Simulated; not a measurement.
# Te_O in ZrO2 (Pca2_1), charge +1, part 2 of 2

Wanted: the geometry of Te_O at charge +1 in ZrO2 (Pca2_1), and the states that it brings. We take a cell of 96 host atoms with 1 O taken out and 1 Te put in.

Plane-wave PAW DFT, PBEsol and r2SCAN; relaxation and single points of a defect supercell at fixed charge in a uniform background.

So far: Starting point; Geometry, PBEsol.

## 3. Single point on the relaxed structure

Level of this step: plane-wave PAW DFT, PBEsol; single point of a charged defect supercell on the structure relaxed with PBEsol; PAW set soft_1.

The relaxed structure is kept and the sampling changed to a 2×2×2 shifted mesh. This run also reports how far each state near the gap is spread, and the spin density at the nuclei.

The sampling is now a 2×2×2 shifted mesh.

qp1_M1.point/input.yaml reads:

```yaml
crystal:
  checkpoint: "../qp1_M1.relax.run"
  host: checkpoint
total_charge: 1
basis:
  ecutwfc: 420
  xc_grid: 2
hamiltonian:
  xc: pbesol
  pseudopotentials: { kind: paw, paw: { folder: soft_1 }, xc_functional: pbe }
kpoints:
  mp_grid: { grid: [2, 2, 2], shift: [0.5, 0.5, 0.5] }
magnetization:
  spin_polarized: true
  initial_magnetization: 1
  spin_locking: { lock_magnetization: hard }
scf:
  occupations: { method: fermi_dirac, width: 0.01 }
  max_iter: 100
output:
  forces: true
  eigenvalues: true
  charged_corrections:
    epsilon: [5.41, 5.73, 5.43]
    static_epsilon: [22.67, 29.02, 27.41]
    defect_position: [0.268601, 0.730942, 0.500039]
  eigenstates: { localisation: true }
  populations: true
  efg: {}
  band_densities: [{ bands: [v1, v1] }, { bands: [c1, c1] }]
  write_density: true
  write_potential: true
  volumetric_format: npy
checkpoint:
  read: "../qp1_M1.relax.run"
  write: "../qp1_M1.point.run"
  compress: false
  write_wavefunctions: false
  write_every: 100000
```

Command:

```
> dft run input.yaml --threads 8 --pin off --max-ram 22609MiB --backend cpu --events-out ev --progress --plain --runs-dir out
```

Numbers of over 12 decimals in the logs are rounded to 6 here.

Output:

```text
[...]
crystal.checkpoint: the structure is that of <dir>, a `relax` run, at its step 11: its result, under pbesol at a charge of 1 e; 96 atoms read, 0 with a starting moment; crystal.structure_sha256 for this input is
Zr, Te: output.efg is read without spin–orbit coupling, which moves field gradients at and beside such atoms by some per cent and up to a factor of two; PAW files take it under magnetization.noncollinear and magnetization.spin_orbit
[...]
Crystal: 96 atoms, lattice volume = 1076.888 Å³
Basis set: ecut = 420 eV, 21045 PW (Γ), exchange–correlation on 144×160×144 points (8 copies of the dense FFT grid, shifted against one another)
Bands: 485, of which v1, the nominal top of the filled ones, is band 389 counted from 1 (388 counted from 0)
Symmetry: 1 space group operations
[...]
k-points: 4 of 8 (time reversal used)
[...]
Stability of the state it starts from, as read at its close in the collinear treatment: not read negative (Ritz values of 1 − χ₀K, real part plus size of imaginary part, from 1.1 to 2.0, by its mixing steps under no symmetry); [...]
Starting moments: Σ|m| = 1 μB on 96 of 96 sites; this step starts from the density that it was given
[...]
iter 1 solved again at ethr=5.41e-8 eV; its pass at ethr=3.10e-3 eV (dr2=4.21e-4 eV) is discarded
[...]
SCF iter   7: F=-174530.263177 eV  HF=-174530.263177 eV  |F-HF|=1.57e-9  |Δ(HF+E_count)|=   4.31e-9  Δρ=3.46e-7 (↑3.46e-7 ↓3.05e-7)  dr2=3.33e-9  dr2_m=1.84e-10  M=1.000 μB ∫|m|=1.083 μB  ethr=2.12e-12  ⟨swp⟩=7.0  Hψ=18942  notcnv=0
SCF 1 converged in 7 iterations: F = -174530.263177 eV  dr2 = 3.33e-9
[...]
SCF converged after 7 iterations
[...]
Magnetization: 1.0000 μB (389.0000 up, 388.0000 down)
Absolute magnetization: 1.0827 μB (∫|ρ↑−ρ↓|, with the PAW one-centre terms)
[...]
Per-site moments (μB) at R_I (Å): [(0.027479, 0.822564), (0.000373654, 0.830607), (9.833712180006964e-5, 0.830337), [... 93 left out ...]
Free energy (F): -174530.263177 eV
[...]
Internal energy: -174530.263177 eV  (E = F + TS)
E sigma→0 (E₀):  -174530.263177 eV
Fermi energy:    13.458344 (↑ 14.173329, ↓ 13.189014) eV
[...]
--- Forces (eV/Å), atoms counted from 1 ---
  atom   1  Zr     0.00286512     0.03166850    -0.02536056
  atom   2  Zr     0.00596764    -0.00467251    -0.00136246
  [... 1 atom left out ...]
  atom   4  Zr    -0.01299309    -0.00747170    -0.00962433
  [... 4 atoms left out ...]
  atom   9  O      0.01061634    -0.00612588     0.00757162
  [... 19 atoms left out ...]
  atom  29  Zr    -0.01021115    -0.00533417    -0.00294733
  [... 2 atoms left out ...]
  atom  32  Zr     0.01894531     0.00797215     0.00613406
  atom  33  O     -0.00281205    -0.00261132    -0.00152505
  [... 7 atoms left out ...]
  atom  41  O     -0.00439092    -0.00327076    -0.01469807
  [... 1 atom left out ...]
  atom  43  O      0.00367583    -0.00977066     0.00585118
  [... 4 atoms left out ...]
  atom  48  Te     0.01812987    -0.00419326     0.01306238
  [... 44 atoms left out ...]
  atom  93  O      0.00182062     0.02322243     0.00516153
  [... 3 atoms left out ...]
  max |Σ_I F_I| component: 2.51e-5 eV/Å
--- PAW observables at the nuclei: V_zz in 10²¹ V/m², potentials from the cell's mean, atoms counted from 1 ---
  atom   1  Zr V_zz =    -6.706363   η = 0.4770   by run symmetry: allowed
            electrostatic potential = -5926.744254 V   contact ρ = 507901.485607 e/Å³   contact ρ_s (e/Å³): all electrons +0.317056, valence +0.369314
  [... 4 lines on atoms farther from the defect left out ...]
  atom   4  Zr V_zz =   +16.863378   η = 0.5764   by run symmetry: allowed
[...]
atom   9  O  V_zz =    +2.985189   η = 0.2700   by run symmetry: allowed
[...]
atom  29  Zr V_zz =    +3.706000   η = 0.6559   by run symmetry: allowed
[...]
atom  32  Zr V_zz =    -8.693378   η = 0.6568   by run symmetry: allowed
[...]
atom  33  O  V_zz =    -2.916939   η = 0.2635   by run symmetry: allowed
[...]
atom  41  O  V_zz =    -3.621732   η = 0.4776   by run symmetry: allowed
[...]
atom  43  O  V_zz =    +1.224089   η = 0.5452   by run symmetry: allowed
[...]
atom  48  Te V_zz =   +65.326705   η = 0.0681   by run symmetry: allowed
[...]
atom  93  O  V_zz =    -3.059164   η = 0.9872   by run symmetry: allowed
[...]
F Makov-Payne    = n/a  (the rows are of the electrons' constant alone; dft place-levels tells what screens the charge)
[...]
--- Band table (eV; the first three rows and the last of 8) ---
[...]
[... further k-points left out ...]
--- Löwdin populations: 96 sites ---
  site symbol       q [e]    m [muB]
     0     Zr     10.6462     0.0844
     1     Zr     10.5616     0.0007
  [... 1 atom left out ...]
     3     Zr     10.8437     0.0275
  [... 4 atoms left out ...]
     8      O      6.6588     0.0107
  [... 19 atoms left out ...]
    28     Zr     10.7918     0.0146
  [... 2 atoms left out ...]
    31     Zr     10.7954    -0.0085
    32      O      6.6827     0.0063
  [... 7 atoms left out ...]
    40      O      6.6728     0.0432
  [... 1 atom left out ...]
    42      O      6.6728     0.0237
  [... 4 atoms left out ...]
    47     Te     15.4727     0.4417
  [... 44 atoms left out ...]
    92      O      6.6612     0.1996
  [... 3 atoms left out ...]
  spilling = 0.004150 (of n_electrons = 777.000000)
--- Band densities, each state counted as filled ---
  window                                       electrons  max residual (eV)  cut levels
  bands: [v1, v1]                    1.000000 + 1.000000             7.8e-5           0
  bands: [c1, c1]                    1.000000 + 1.000000             6.3e-5           0
```

Wall time 5.8 min (8 threads of Arm Neoverse V2, shared host); peak memory 15 GiB.

Under PBEsol at a 2×2×2 shifted mesh the largest force component on this structure is 0.03 eV/Å.

States next to the filling edge at the first k-point, on the run's own zero (eigenstates.tsv). The participation number counts the atoms that a state is spread over, of 96; bands count from 0.

```tsv
spin	band	energy (eV)	occupation	participation	largest share on	share
down	382	11.111	1.00	26.0	O41	0.11
down	383	11.165	1.00	36.9	O60	0.07
down	384	11.210	1.00	28.0	O60	0.08
down	385	11.253	1.00	24.2	O41	0.09
down	386	12.420	1.00	6.3	Te48	0.36
down	387	12.688	1.00	6.8	Te48	0.32
down	388	13.714	0.00	6.0	Te48	0.35
down	389	15.137	0.00	18.7	Zr27	0.18
down	390	15.322	0.00	50.0	Zr31	0.05
down	391	15.423	0.00	50.2	Zr50	0.05
down	392	15.445	0.00	55.8	Zr30	0.04
up	383	11.158	1.00	36.8	O60	0.07
up	384	11.202	1.00	26.7	O60	0.09
up	385	11.246	1.00	24.5	O65	0.10
up	386	12.327	1.00	6.4	Te48	0.36
up	387	12.573	1.00	7.0	Te48	0.31
up	388	13.232	1.00	5.8	Te48	0.35
up	389	15.130	0.00	18.8	Zr27	0.18
up	390	15.316	0.00	49.5	Zr31	0.05
up	391	15.415	0.00	51.0	Zr50	0.04
up	392	15.439	0.00	51.3	Zr29	0.05
up	393	15.446	0.00	56.8	Zr30	0.04
```

Under PBEsol at the first k-point of a 2×2×2 shifted mesh, the highest filled state is spin up, spread over 6 of 96 atoms, and the lowest empty one, 0.48 eV above it, is spin down, spread over 6 of 96 atoms.

Valence electrons by atom (Löwdin), nearest atoms first, with the excess over far atoms of the same element, which can also hold differences between inequivalent host sites (the log counts sites from 0):

```tsv
atom	distance from the centre (Å)	electrons	excess
Te48	0.57	15.473	-
Zr1	2.33	10.646	0.066
O41	2.52	6.673	0.019
O9	2.53	6.659	0.005
O43	2.59	6.673	0.019
Zr29	2.62	10.792	0.212
Zr4	2.66	10.844	0.263
O33	2.78	6.683	0.029
```

The largest moments in the atoms' spheres: Te48 0.19, O93 0.18, O41 0.04, Zr1 0.03, O43 0.03, O62 0.01 μB.

Isotropic hyperfine couplings from the contact spin densities (Fermi contact term with core polarisation, no dipolar part), the largest:

```tsv
atom	isotope	distance from the centre (Å)	contact spin density (e/Å³)	A (MHz)
Te48	125Te	0.57	4.94	-1040.8
O93	17O	2.89	0.825	-74.1
O41	17O	2.52	0.249	-22.4
Zr1	91Zr	2.33	0.317	-19.6
Zr4	91Zr	2.66	0.302	-18.7
Zr78	91Zr	4.52	0.181	-11.2
O43	17O	2.59	0.107	-9.6
O62	17O	4.25	0.0844	-7.6
Zr32	91Zr	2.80	-0.121	7.5
Zr79	91Zr	4.05	-0.0980	6.1
```

Spin density in the ac plane at fractional y = 0.731, through the centre, with atoms of O and Te within 0.45 Å of it.

Values in e/Å³, 13 rows by 16 columns, each cell a mean:
```
 0.000  0.000  0.000  0.000  0.001  0.000  0.000  0.000  0.000  0.000  0.000  0.000  0.000  0.000  0.000  0.000
 0.000  0.000  0.000  0.000  0.000  0.000  0.000  0.000  0.000  0.000  0.000  0.000  0.000  0.000  0.000  0.000
 0.000  0.000  0.000  0.003  0.007  0.001  0.000  0.000  0.001  0.001  0.000  0.000  0.000  0.000  0.000  0.000
 0.000  0.000  0.000  0.002  0.003  0.001  0.001  0.004  0.002  0.000  0.000  0.001  0.000  0.000  0.000  0.000
 0.000  0.000  0.005  0.005  0.000  0.013  0.014  0.002  0.000  0.000  0.000  0.000  0.000  0.000  0.000  0.000
 0.004  0.002  0.015  0.040  0.023  0.012  0.033  0.005  0.001  0.000  0.000  0.000  0.000  0.000  0.000  0.001
 0.010  0.006  0.019  0.074  0.053  0.004  0.015  0.003  0.016  0.008  0.001  0.001  0.004  0.002  0.001  0.005
 0.000  0.000  0.008  0.031  0.021 -0.002  0.000  0.000  0.003  0.004  0.001  0.000  0.000  0.000  0.000  0.001
 0.000  0.000  0.000  0.001  0.002 -0.001  0.000  0.001  0.000  0.000  0.000  0.000  0.000  0.000  0.000  0.000
 0.000  0.000  0.000  0.004  0.015  0.001  0.000  0.000  0.000  0.000  0.000  0.000  0.000  0.000  0.000  0.000
 0.000  0.000  0.001  0.004  0.002  0.000  0.000  0.000  0.001  0.000  0.000  0.000  0.000  0.000  0.000  0.000
 0.000  0.000  0.000  0.000  0.000  0.000  0.000  0.000  0.000  0.000  0.000  0.000  0.000  0.000  0.000  0.000
 0.000  0.000  0.000  0.000  0.001  0.000  0.000  0.000  0.000  0.000  0.000  0.000  0.000  0.000  0.000  0.000
```
Columns run along a (10.5 Å), rows up along c (10.1 Å). Atoms in or near the plane, at fractional coordinates: O at (0.25, 0.25), O at (0.00, 0.01), O at (0.27, 0.01), O at (0.23, 0.77), O at (0.48, 0.74), O at (0.01, 0.51), Te at (0.32, 0.53), O at (0.76, 0.25), O at (0.98, 0.25), O at (0.49, 0.99), O at (0.76, 0.00), O at (0.75, 0.75), O at (0.97, 0.76), O at (0.54, 0.47) and more.

Electrostatic potential energy in the ac plane at fractional y = 0.731, through the centre, with atoms of O and Te within 0.45 Å of it. With pseudopotentials it is smooth inside the atoms' cores, unlike the true potential.

Ten even steps from '_' (-25 eV) to '@' (15 eV), each cell a mean:
```
::==%%@@@@@@##::..--%%%%%%%%==..::%%@@@@@@**____::%%%%@@%%++
@@@@@@@@@@@@@@@@%%%%%%##**##%%##%%@@@@@@@@@@##**##%%####%%@@
@@@@@@@@@@@@@@@@@@%%##====**%%@@@@@@@@@@@@@@@@@@@@##****##@@
@@@@@@@@@@@@%%##%%%%##++++##%%@@@@@@@@@@@@@@@@@@@@%%####%%%%
==%%@@@@@@##::__::%%%%####%%##**%%@@@@@@@@++--==%%@@@@%%**--
__**@@@@@@**____..##@@@@@@**::..==@@@@@@##______++@@@@%%--__
--##@@@@@@%%++--**@@@@@@@@##::..==@@@@@@%%::__..##@@@@@@**::
@@%%%%##%%@@@@@@@@@@@@@@@@@@%%##%%%%%%%%%%%%##%%@@@@@@@@@@@@
@@%%####%%@@@@%%##**##@@@@@@@@@@@@##****##%%@@@@@@@@%%@@@@@@
@@%%%%%%%%@@%%==..::::++%%@@@@@@@@%%****##@@@@@@@@@@@@@@@@@@
====##@@@@@@**..++%%==::##@@@@@@%%%%%%%%%%@@++--==%%@@@@@@%%
____++@@@@@@**..++%%==::##@@@@==..::##@@@@%%..____++@@@@@@++
----##@@@@@@%%==::::::++%%@@##..____++@@@@%%--__..**@@@@@@##
%%@@@@@@@@@@@@%%##**##%%@@@@%%==..--%%@@@@@@%%####%%######%%
@@@@@@@@@@@@@@@@@@@@@@%%%%%%@@@@%%@@@@@@@@@@@@@@@@##++++**%%
@@@@@@@@@@@@@@@@@@@@@@%%####%%@@@@@@@@@@@@@@@@@@@@%%**++**%%
++%%@@@@@@@@**----##@@%%####%%%%@@@@@@@@@@##====##%%%%%%%%**
..==@@@@@@%%::____--@@@@%%%%++--++@@@@@@@@::____--@@@@@@##--
--**%%%%%%%%==____++@@@@@@%%==::--%%@@@@@@--____==@@@@@@@@++
@@%%%%####%%%%####@@@@@@@@@@%%####%%####%%%%****%%@@@@@@@@@@
@@%%##++++##%%@@@@@@@@@@@@@@@@@@%%##++==**%%@@@@@@@@@@@@@@@@
@@%%##****##%%@@@@@@@@@@@@@@@@@@%%**====**%%@@@@@@@@@@@@@@@@
--++%%%%%%%%##--..++@@@@@@@@@@%%%%%%****####====**@@@@@@@@##
__..##@@@@@@==____..##@@@@@@++::::##%%%%%%++____..%%@@@@%%--
```
Columns run along a (10.5 Å; values clipped at the 3rd and 97th percentile), rows up along c (10.1 Å). Atoms in or near the plane, at fractional coordinates: O at (0.25, 0.25), O at (0.00, 0.01), O at (0.27, 0.01), O at (0.23, 0.77), O at (0.48, 0.74), O at (0.01, 0.51), Te at (0.32, 0.53), O at (0.76, 0.25), O at (0.98, 0.25), O at (0.49, 0.99), O at (0.76, 0.00), O at (0.75, 0.75), O at (0.97, 0.76), O at (0.54, 0.47) and more.

Valence density in the ac plane at fractional y = 0.731, through the centre, with atoms of O and Te within 0.45 Å of it. It is the smooth field of the valence electrons, not physical close to the nuclei.

Values in units of 1e0 e/Å³, 13 rows by 16 columns, each cell a mean:
```
1.5 0.4 0.2 0.9 2.4 0.8 0.3 1.0 2.1 0.6 0.2 1.2 3.3 0.9 0.3 0.8
0.2 0.1 0.1 0.4 0.4 0.3 0.6 0.4 0.3 0.1 0.1 0.2 0.3 0.2 0.3 0.3
1.7 0.3 0.4 3.7 3.2 0.4 0.3 1.1 1.3 0.3 0.3 2.2 2.5 0.4 0.4 2.4
1.8 0.3 0.4 2.2 1.9 0.3 0.3 2.0 2.7 0.5 0.4 3.1 3.6 0.4 0.4 2.2
0.3 0.3 0.2 0.3 0.4 0.4 0.2 0.3 0.4 0.3 0.4 0.4 0.4 0.2 0.1 0.2
1.4 0.6 0.2 0.6 4.2 4.5 0.6 0.2 0.5 0.5 0.3 0.5 1.8 0.8 0.2 0.5
3.2 1.1 0.2 0.5 3.7 4.0 0.6 0.6 4.4 3.2 0.4 1.2 5.6 2.2 0.3 0.9
0.5 0.2 0.1 0.2 0.4 0.4 0.2 0.4 1.9 1.5 0.2 0.3 0.8 0.5 0.4 0.4
0.5 0.2 0.1 0.5 0.8 0.3 0.2 0.3 0.3 0.2 0.1 0.4 0.7 0.3 0.4 0.6
2.4 0.5 0.3 3.0 5.1 0.8 0.2 1.0 1.9 0.5 0.3 2.7 5.1 0.8 0.3 1.5
0.8 0.4 0.4 1.0 1.5 0.3 0.2 0.7 1.3 0.5 0.3 1.1 1.8 0.4 0.1 0.5
0.4 0.4 0.4 0.4 0.5 0.2 0.1 0.2 0.3 0.5 0.6 0.3 0.4 0.2 0.1 0.2
3.1 0.8 0.3 1.9 5.2 1.3 0.2 0.8 1.9 0.7 0.3 1.6 4.3 1.0 0.2 1.3
```
Columns run along a (10.5 Å), rows up along c (10.1 Å). Atoms in or near the plane, at fractional coordinates: O at (0.25, 0.25), O at (0.00, 0.01), O at (0.27, 0.01), O at (0.23, 0.77), O at (0.48, 0.74), O at (0.01, 0.51), Te at (0.32, 0.53), O at (0.76, 0.25), O at (0.98, 0.25), O at (0.49, 0.99), O at (0.76, 0.00), O at (0.75, 0.75), O at (0.97, 0.76), O at (0.54, 0.47) and more.

## 4. Single point on the relaxed structure, r2SCAN

r2SCAN on the same structure is run to see how far the result rests on the functional, though not on the errors that semilocal functionals share; the sampling changes too, to one point at (¼, ¼, ¼), so differences hold both changes.

The sampling is now one point at (¼, ¼, ¼).

qp1_M1.r2scan/input.yaml reads:

```yaml
crystal:
  checkpoint: "../qp1_M1.relax.run"
  host: checkpoint
total_charge: 1
basis:
  ecutwfc: 500
  xc_grid: 2
hamiltonian:
  xc: r2scan
  pseudopotentials: { kind: paw, paw: { folder: soft_1 } }
kpoints:
  mp_grid: { grid: [1, 1, 1], shift: [0.25, 0.25, 0.25] }
magnetization:
  spin_polarized: true
  initial_magnetization: 1
  spin_locking: { lock_magnetization: hard }
scf:
  occupations: { method: fermi_dirac, width: 0.01 }
  max_iter: 100
output:
  forces: true
  eigenvalues: true
  charged_corrections:
    epsilon: [5.41, 5.73, 5.43]
    static_epsilon: [22.67, 29.02, 27.41]
    defect_position: [0.268601, 0.730942, 0.500039]
checkpoint:
  write: "../qp1_M1.r2scan.run"
  compress: false
  write_wavefunctions: false
  write_every: 100000
```

Output:

```text
[...]
Warning: This run holds its total moment fixed (magnetization.spin_locking.lock_magnetization: hard) and mixes its density by anderson or broyden (scf.mixing.algorithm, typed or taken by auto). [...]
[...]
Crystal: 96 atoms, lattice volume = 1076.888 Å³
Basis set: ecut = 500 eV, 27347 PW (Γ), exchange–correlation on 160×180×150 points (8 copies of the dense FFT grid, shifted against one another)
Bands: 485, of which v1, the nominal top of the filled ones, is band 389 counted from 1 (388 counted from 0)
Symmetry: 1 space group operations
[...]
k-points: 1
[...]
Starting moments: Σ|m| = 1 μB on 2 of 96 sites
[...]
Fermi energy:    13.561836 (↑ 14.284236, ↓ 13.340195) eV
[...]
--- Forces (eV/Å), atoms counted from 1 ---
  atom   1  Zr    -0.03246875     0.06701385     0.03817635
  atom   2  Zr    -0.04825479     0.04367614     0.02573895
  [... 1 atom left out ...]
  atom   4  Zr    -0.10780209    -0.00039372     0.10385659
  [... 4 atoms left out ...]
  atom   9  O      0.01207267    -0.02433098    -0.07328151
  [... 19 atoms left out ...]
  atom  29  Zr     0.08017098     0.02074328     0.00673823
  [... 2 atoms left out ...]
  atom  32  Zr     0.00548216    -0.07678346    -0.11842816
  atom  33  O     -0.04084660     0.00201308     0.03178437
  [... 7 atoms left out ...]
  atom  41  O     -0.04649485     0.07975668     0.02450527
  [... 1 atom left out ...]
  atom  43  O     -0.02109996     0.02132914    -0.02798599
  [... 4 atoms left out ...]
  atom  48  Te     0.01844551    -0.01457038    -0.11156210
  [... 44 atoms left out ...]
  atom  93  O      0.03419369    -0.06592672     0.02503877
  [... 3 atoms left out ...]
  max |Σ_I F_I| component: 8.00e-3 eV/Å
[...]
--- Band table (eV) ---
[...]
[key lines of the parts left out:]
SCF converged after 15 iterations
Magnetization: 1.0000 μB (389.0000 up, 388.0000 down)
Free energy (F): -177253.198041 eV
```

It took 2 min on 8 threads; peak memory 6.4 GiB.

Under r2SCAN at one point at (¼, ¼, ¼) the largest force component on this structure is 0.12 eV/Å, so it isn't at rest in these settings. Filled and empty levels lie 0.97 eV apart, against 0.48 eV under PBEsol at the same k-points.

The largest moments in the atoms' spheres: Te48 0.21, O93 0.20, O41 0.04, Zr1 0.03, O43 0.03, O62 0.02 μB.

From the caveats of place-levels on the PBEsol run of this state at a 2×2×2 shifted mesh, each cut to its opening words:

- charge +1 (1 μB): it parts from the run at its places by a charge that spreads by about 2 Å along one vector (1.6 Å or more is wide), by its potential at epsilon [5.41, 5.73, [...]
- charge +1 (1 μB): its displacements don't fall off away from the defect: farther atoms stand 0.078 Å off the host's places

## 5. What came out

| Item | Value |
| --- | --- |
| charge | +1 |
| total moment | 1.00 μB, locked in the input |
| energy gained in the first finished relaxation of this state as set up | 17.11 eV, from the randomly displaced start |
| largest displacement from the ideal sites (PBEsol) | 0.70 Å |
| neighbours of Te48 (PBEsol) | O 2.40, O 2.57, Zr 2.58, O 2.63, Zr 2.64, Zr 2.70 Å |
| correction by place-levels, image charge and alignment (PBEsol) | 0.33 eV |
| move of Te48 off its site | 0.58 Å |
| highest filled state at the first k-point | spin up, spread over 6 of 96 atoms |
| lowest empty state at the first k-point | 0.48 eV above it, spin down, spread over 6 of 96 atoms |
| largest contact hyperfine coupling | -1041 MHz (125Te, Te48) |
| largest moment in an atom's sphere | 0.21 μB on Te48; 1 other comes within a tenth of that |

At charge +1 the cell relaxes by 17.11 eV from its start (a figure that depends in part on that start) in its first finished relaxation; after the last one (PBEsol) atoms stand up to 0.70 Å from the ideal sites; at the first k-point the highest filled state is spread over 6 of 96 atoms and the lowest empty one lies 0.48 eV above it. place-levels (PBEsol) holds charge +1 at 1 μB, and puts (+1/0) at 1.78 eV above the valence top, with a gap of 3.86 eV. The energy fell by 17.108 eV from the randomly displaced start; against the sites as typed, Zr32 ends farthest off, by 0.70 Å, once the mean shift is taken out. Against a neutral run at the same places, place-levels reads the difference in charge as wide (2.03 Å where it is widest against the cell, wide from 1.62 Å); the carrier so read can be that of either run. What this leaves open: PBEsol makes the gap too small and tends to spread out bound carriers; spin–orbit coupling, which can matter with heavy atoms, is left out.

[Logs are printed without paths, hosts, clocks, repeated set-up lines and the standing remarks that a program may print on its own settings, such as how far it seeks lower states.]

[Hosts, paths, dates, database ids (printed as entryN), source tags and the programs' standing remarks are cut or masked in the printed files.]

[A defect's name tells the site on which it was built; relaxed atoms can leave that site.]

[For some hosts the program warned that the k-mesh of the response run may be too coarse for force constants and the static dielectric constant; such warnings are not shown here.]
